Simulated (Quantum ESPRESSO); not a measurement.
## Magnetic state of LaCo2P2 from several starts

Aim: find out which collinear order of LaCo2P2 costs least.

Method: PBEsol; plane waves with GBRV 1.5 PBEsol potentials, no spin-orbit coupling, in Quantum ESPRESSO 7.5.

**Measured values to reproduce.**

“Co-existence of short- and long-range magnetic order in LaCo2P2” (2021, arxiv:2107.02560) quotes from earlier work for LaCo2P2, tetragonal ThCr2Si2-type (polycrystalline, earlier study): moment (ordered moment per Co, perpendicular to [001]) 0.44 ± 0.03 μB [Literature value from an earlier neutron study; in-plane direction not resolved by powder …].

This is a report of a sequence of runs, with most program output left out.

### 1. Set-up

Symmetry: I4/mmm, No. 139, tetragonal system. Conventional cell: a = 3.800 Å, b = 3.800 Å, c = 11.014 Å, α = 90.00°, β = 90.00°, γ = 90.00°. Nearest to La lie 8 P at 3.15 Å and 8 Co at 3.35 Å. Nearest to Co lie 4 P at 2.20 Å and 4 Co at 2.69 Å and 4 La at 3.35 Å. P has 4 Co at 2.20 Å and 4 La at 3.15 Å nearest. Farther neighbours are not listed.

The cell comes from Materials Project 2023-11-01, a database of computed structures, and need not be the stable phase.

### 2. Run 1, typed as ferro ++

The signs are those of the starting moments on the seeded atoms, the atoms that are given a moment.

pw.in reads:

```
&CONTROL
  calculation = 'scf'
  prefix = 'pwscf'
  outdir = './tmp'
  pseudo_dir = './pseudo'
  disk_io = 'nowf'
/
&SYSTEM
  ibrav = 0
  nat = 5
  ntyp = 3
  ecutwfc = 40
  ecutrho = 280
  nbnd = 39
  occupations = 'smearing'
  smearing = 'fd'
  degauss = 0.00734986
  nspin = 2
  starting_magnetization(1) = 0
  starting_magnetization(2) = 0.1176
  starting_magnetization(3) = 0
/
&ELECTRONS
  conv_thr = 1d-08
  electron_maxstep = 150
  mixing_beta = 0.3
/
ATOMIC_SPECIES
La    138.9055 la_pbesol_v1.uspp.F.UPF
Co     58.9332 co_pbesol_v1.2.uspp.F.UPF
P      30.9738 p_pbesol_v1.5.uspp.F.UPF
CELL_PARAMETERS angstrom
  -1.9001893235    1.9001893235    5.5070500327
   1.9001893235   -1.9001893235    5.5070500327
   1.9001893235    1.9001893235   -5.5070500327
ATOMIC_POSITIONS crystal
La      0.0000000000    0.0000000000    0.0000000000
Co      0.7500000000    0.2500000000    0.5000000000
Co      0.2500000000    0.7500000000    0.5000000000
P       0.3503490900    0.3503490900    0.0000000000
P       0.6496509100    0.6496509100    0.0000000000
K_POINTS automatic
10 10 10 0 0 0
```

Started as:

```console
OMP_NUM_THREADS=1 mpirun -n 8 pw.x -nk 8 -in pw.in > pw.out
```

It took 5.3 min on 8 MPI ranks of Arm Neoverse N1, shared host; peak memory 1.5 GiB; 42 min of CPU time.

Spin moment in the atom's sphere by atom:

```
atom  spin moment in the atom's sphere (μB)
 La1                                  0.012
 Co2                                  0.468
 Co3                                  0.468
  P4                                  0.005
  P5                                  0.005
```

This step gave:

```
smearing term TS       : 0.1261 eV
magnetization          : 0.975 μB
absolute magnetization : 1.073 μB
final state            : ferromagnetic
```

Spin density in the ac plane of the conventional cell at fractional y = 0.000, with atoms of La and Co and P within 0.2 Å of it.

Ten even steps from '0' (0.0 e/Å³) to '9' (1.2 e/Å³), each cell a mean:
```
00000000000000
00000000000000
00000000000000
00000000000000
00000001000000
00000069300000
00000036100000
00000000000000
00000000000000
00000000000000
00000000000000
00000000000000
00000000000000
00000000000000
00000000000000
00000000000000
00000001000000
00000069300000
00000036100000
00000000000000
00000000000000
00000000000000
00000000000000
00000000000000
```
Columns run along a (3.8 Å), rows up along c (11.0 Å), edges of the conventional cell, whose origin can differ from the input's. Atoms in or near the plane, at fractional coordinates: La at (0.00, 0.00), Co at (0.50, 0.75), Co at (0.50, 0.25), P at (0.00, 0.35), P at (0.00, 0.65).

Valence density in the ac plane of the conventional cell at fractional y = 0.000, with atoms of La and Co and P within 0.2 Å of it. It is the smooth field of the valence electrons, not physical close to the nuclei.

Ten steps, logarithmic in the rise over the least value, from '_' (-1 e/Å³) to '@' (36 e/Å³), each cell a mean:
```
::--==--::::::::::::--====--
==----::::::::::::::::------
::::::::::::::::::::::::::::
::::::::::::::::::::::::::::
::::::::::==++**++--::::::::
::::::::--**@@@@%%++--::::::
::--------**%%@@##++--------
--::----------==----------::
--::----::::::::::::::--::--
::----::::::::::::::::::----
::::::::::::::::::::::::::::
::::::::::::::::::::::::::::
::::::::::::::::::::::::::::
::::::::::::::::::::::::::::
::::--::::::::::::::::::--::
--::----::::::::::::::--::--
::--------==++**++--------::
::::::::==**@@@@%%++--::::::
::::::::--**%%@@##==--::::::
::::::::::----==--::::::::::
::::::::::::::::::::::::::::
----::::::::::::::::::::::--
====----::::::::::::::--====
__--==--::::::::::::--====::
```
Columns run along a (3.8 Å), rows up along c (11.0 Å), edges of the conventional cell, whose origin can differ from the input's. Atoms in or near the plane, at fractional coordinates: La at (0.00, 0.00), Co at (0.50, 0.75), Co at (0.50, 0.25), P at (0.00, 0.35), P at (0.00, 0.65).

### 3. Start 2: antiferro +−

pw.in: that of step 2 with these lines changed.

```diff
@@ -10,6 +10,6 @@
   nat = 5
-  ntyp = 3
+  ntyp = 4
   ecutwfc = 40
   ecutrho = 280
-  nbnd = 39
+  nbnd = 37
   occupations = 'smearing'
@@ -20,3 +20,4 @@
   starting_magnetization(2) = 0.1176
-  starting_magnetization(3) = 0
+  starting_magnetization(3) = -0.1176
+  starting_magnetization(4) = 0
 /
@@ -29,3 +30,4 @@
 La    138.9055 la_pbesol_v1.uspp.F.UPF
-Co     58.9332 co_pbesol_v1.2.uspp.F.UPF
+Co1    58.9332 co_pbesol_v1.2.uspp.F.UPF
+Co2    58.9332 co_pbesol_v1.2.uspp.F.UPF
 P      30.9738 p_pbesol_v1.5.uspp.F.UPF
@@ -37,4 +39,4 @@
 La      0.0000000000    0.0000000000    0.0000000000
-Co      0.7500000000    0.2500000000    0.5000000000
-Co      0.2500000000    0.7500000000    0.5000000000
+Co1     0.7500000000    0.2500000000    0.5000000000
+Co2     0.2500000000    0.7500000000    0.5000000000
 P       0.3503490900    0.3503490900    0.0000000000
```

Elapsed: 7.9 min, on 8 MPI ranks; peak memory 1.5 GiB.

Spin moment in the atom's sphere by atom:

```
atom  spin moment in the atom's sphere (μB)
 La1                                 0.0000
 Co2                                 0.0001
 Co3                                 0.0002
  P4                                 0.0000
  P5                                 0.0000
```

Read from the output:

```
smearing term TS       : 0.1717 eV
magnetization          : 0 μB
absolute magnetization : 0 μB
final state            : non-magnetic
```

Valence density in the ac plane of the conventional cell at fractional y = 0.000, with atoms of La and Co and P within 0.2 Å of it. It is the smooth field of the valence electrons, not physical close to the nuclei.

Ten steps, logarithmic in the rise over the least value, from '_' (-1 e/Å³) to '@' (36 e/Å³), each cell a mean:
```
::--==--::::::::::::--====--
==----::::::::::::::::------
::::::::::::::::::::::::::::
::::::::::::::::::::::::::::
::::::::::==++**++--::::::::
::::::::--**@@@@%%++--::::::
::--------**%%@@##++--::----
--::----------==----------::
--::----::::::::::::::--::--
::----::::::::::::::::::----
::::::::::::::::::::::::::::
::::::::::::::::::::::::::::
::::::::::::::::::::::::::::
::::::::::::::::::::::::::::
::::--::::::::::::::::::--::
--::----::::::::::::::--::--
::--------==++**++--------::
::::::::==**@@@@%%++--::::::
::::::::--**%%@@##==--::::::
::::::::::----==--::::::::::
::::::::::::::::::::::::::::
----::::::::::::::::::::::--
====----::::::::::::::--====
__--==--::::::::::::--====::
```
Columns run along a (3.8 Å), rows up along c (11.0 Å), edges of the conventional cell, whose origin can differ from the input's. Atoms in or near the plane, at fractional coordinates: La at (0.00, 0.00), Co at (0.50, 0.75), Co at (0.50, 0.25), P at (0.00, 0.35), P at (0.00, 0.65).

### 4. Start 3: antiferro q=(0,0,1/2) +−−+

The cell is doubled to 10 atoms to hold this order. The wavevector q is in fractions of the reciprocal vectors of the crystal's primitive cell, as the cells of these inputs are built from it; moments change sign between cells as cos(2π q·R).

pw.in: that of step 3 with these lines changed.

```diff
@@ -9,3 +9,3 @@
   ibrav = 0
-  nat = 5
+  nat = 10
   ntyp = 4
@@ -13,3 +13,3 @@
   ecutrho = 280
-  nbnd = 37
+  nbnd = 70
   occupations = 'smearing'
@@ -24,3 +24,3 @@
 &ELECTRONS
-  conv_thr = 1d-08
+  conv_thr = 2d-08
   electron_maxstep = 150
@@ -36,10 +36,15 @@
    1.9001893235   -1.9001893235    5.5070500327
-   1.9001893235    1.9001893235   -5.5070500327
+   3.8003786470    3.8003786470  -11.0141000654
 ATOMIC_POSITIONS crystal
 La      0.0000000000    0.0000000000    0.0000000000
-Co1     0.7500000000    0.2500000000    0.5000000000
-Co2     0.2500000000    0.7500000000    0.5000000000
+La      0.0000000000    0.0000000000    0.5000000000
+Co1     0.7500000000    0.2500000000    0.2500000000
+Co2     0.7500000000    0.2500000000    0.7500000000
+Co2     0.2500000000    0.7500000000    0.2500000000
+Co1     0.2500000000    0.7500000000    0.7500000000
 P       0.3503490900    0.3503490900    0.0000000000
+P       0.3503490900    0.3503490900    0.5000000000
 P       0.6496509100    0.6496509100    0.0000000000
+P       0.6496509100    0.6496509100    0.5000000000
 K_POINTS automatic
-10 10 10 0 0 0
+10 10 5 0 0 0
```

The job ended after 33 min (8 MPI ranks; peak memory 3.1 GiB).

Spin moment in the atom's sphere by atom:

```
atom  spin moment in the atom's sphere (μB)
 La1                                  0.000
 La2                                  0.000
 Co3                                  0.206
 Co4                                 -0.206
 Co5                                 -0.206
 Co6                                  0.206
  P7                                  0.000
  P8                                  0.000
  P9                                  0.000
 P10                                  0.000
```

This step gave:

| Quantity | Value |
| --- | --- |
| smearing term TS | 0.3256 eV |
| magnetization | 0 μB |
| absolute magnetization | 0.928 μB |
| final state | antiferromagnetic |

### 5. Run 4, typed as no spin polarisation

pw.in reads:

```
&CONTROL
  calculation = 'scf'
  prefix = 'pwscf'
  outdir = './tmp'
  pseudo_dir = './pseudo'
  disk_io = 'nowf'
/
&SYSTEM
  ibrav = 0
  nat = 5
  ntyp = 3
  ecutwfc = 40
  ecutrho = 280
  nbnd = 37
  occupations = 'smearing'
  smearing = 'fd'
  degauss = 0.00734986
/
&ELECTRONS
  conv_thr = 1d-08
  electron_maxstep = 150
  mixing_beta = 0.3
/
ATOMIC_SPECIES
La    138.9055 la_pbesol_v1.uspp.F.UPF
Co     58.9332 co_pbesol_v1.2.uspp.F.UPF
P      30.9738 p_pbesol_v1.5.uspp.F.UPF
CELL_PARAMETERS angstrom
  -1.9001893235    1.9001893235    5.5070500327
   1.9001893235   -1.9001893235    5.5070500327
   1.9001893235    1.9001893235   -5.5070500327
ATOMIC_POSITIONS crystal
La      0.0000000000    0.0000000000    0.0000000000
Co      0.7500000000    0.2500000000    0.5000000000
Co      0.2500000000    0.7500000000    0.5000000000
P       0.3503490900    0.3503490900    0.0000000000
P       0.6496509100    0.6496509100    0.0000000000
K_POINTS automatic
10 10 10 0 0 0
```

Run time: 2.9 min. Hardware: 8 MPI ranks; peak memory 1.2 GiB.

Read from the output:

* smearing term TS: 0.1717 eV
* final state: non-magnetic (no spin polarisation)

### 6. Energies of the orders

An order is kept where moments of 0.15 μB or more survive with the typed signs; meshes match where a doubled cell samples the same k points as the first cell.

Orders:

```
                     start        final state  typed order kept  energy over the lowest (meV a seeded atom)  largest site moment (μB)  net moment (μB a cell of the first run)  mesh matched  CPU time (s)
                  ferro ++      ferromagnetic               yes                                           0                    0.4677                                   0.9746           yes          2549
              antiferro +-       non-magnetic                no                                       8.905                         0                                        0           yes          3767
antiferro q=(0,0,1/2) +--+  antiferromagnetic               yes                                       8.536                    0.2061                                        0           yes         15897
      no spin polarisation       non-magnetic                 -                                       8.871                         0                                        0           yes          1369
```

### 7. What came out

- lowest state found: ferromagnetic (from ferro ++)
- largest site moment: 0.468 μB
- next state with moments: antiferromagnetic, 8.54 meV a seeded atom higher
- state without moments: 8.87 meV a seeded atom higher

What this shows: At this level spin polarisation gains little. The smearing terms TS of the orders run from 63 to 81 meV a seeded atom, so the differences would change at a smaller width: an order with a larger TS is lowered more by the smearing. 1 start lost its moments. This is the lowest of 4 collinear or spinless starts, no proof of the ground state. A computed site moment is spin alone and hangs on the region that is counted: the program's spheres do not touch and miss the tail of the moment. Measured moments hold any orbital part as well, and belong to the order of the sample, which need not be the order of this run. Energies are free energies at an electronic temperature of 1160 K, which lowers moments and differences where the moments are itinerant.

Computed beside measured:

| quantity | measured | in the sphere |
| --- | --- | --- |
| moment (Co) (μB) | 0.44 | 0.47 (+6.3 %) |

Measured values from arxiv:2107.02560 (2021).

Verdict: The moment is off by +6.3 %. No cell relaxation is part of this session.

[Logs and program files are shortened in this print: banners, set-up blocks, solver, clock and traceback lines can be left out without a mark of their own.]

[Logs are printed without paths, hosts, clocks, repeated set-up lines and the standing remarks that a program may print on its own settings, such as how far it seeks lower states.]

[Hosts, paths, dates, database ids (printed as entryN), source tags and the programs' standing remarks are cut or masked in the printed files.]

[Where a cell is said to come from a database of computed structures, the database is the Materials Project.]
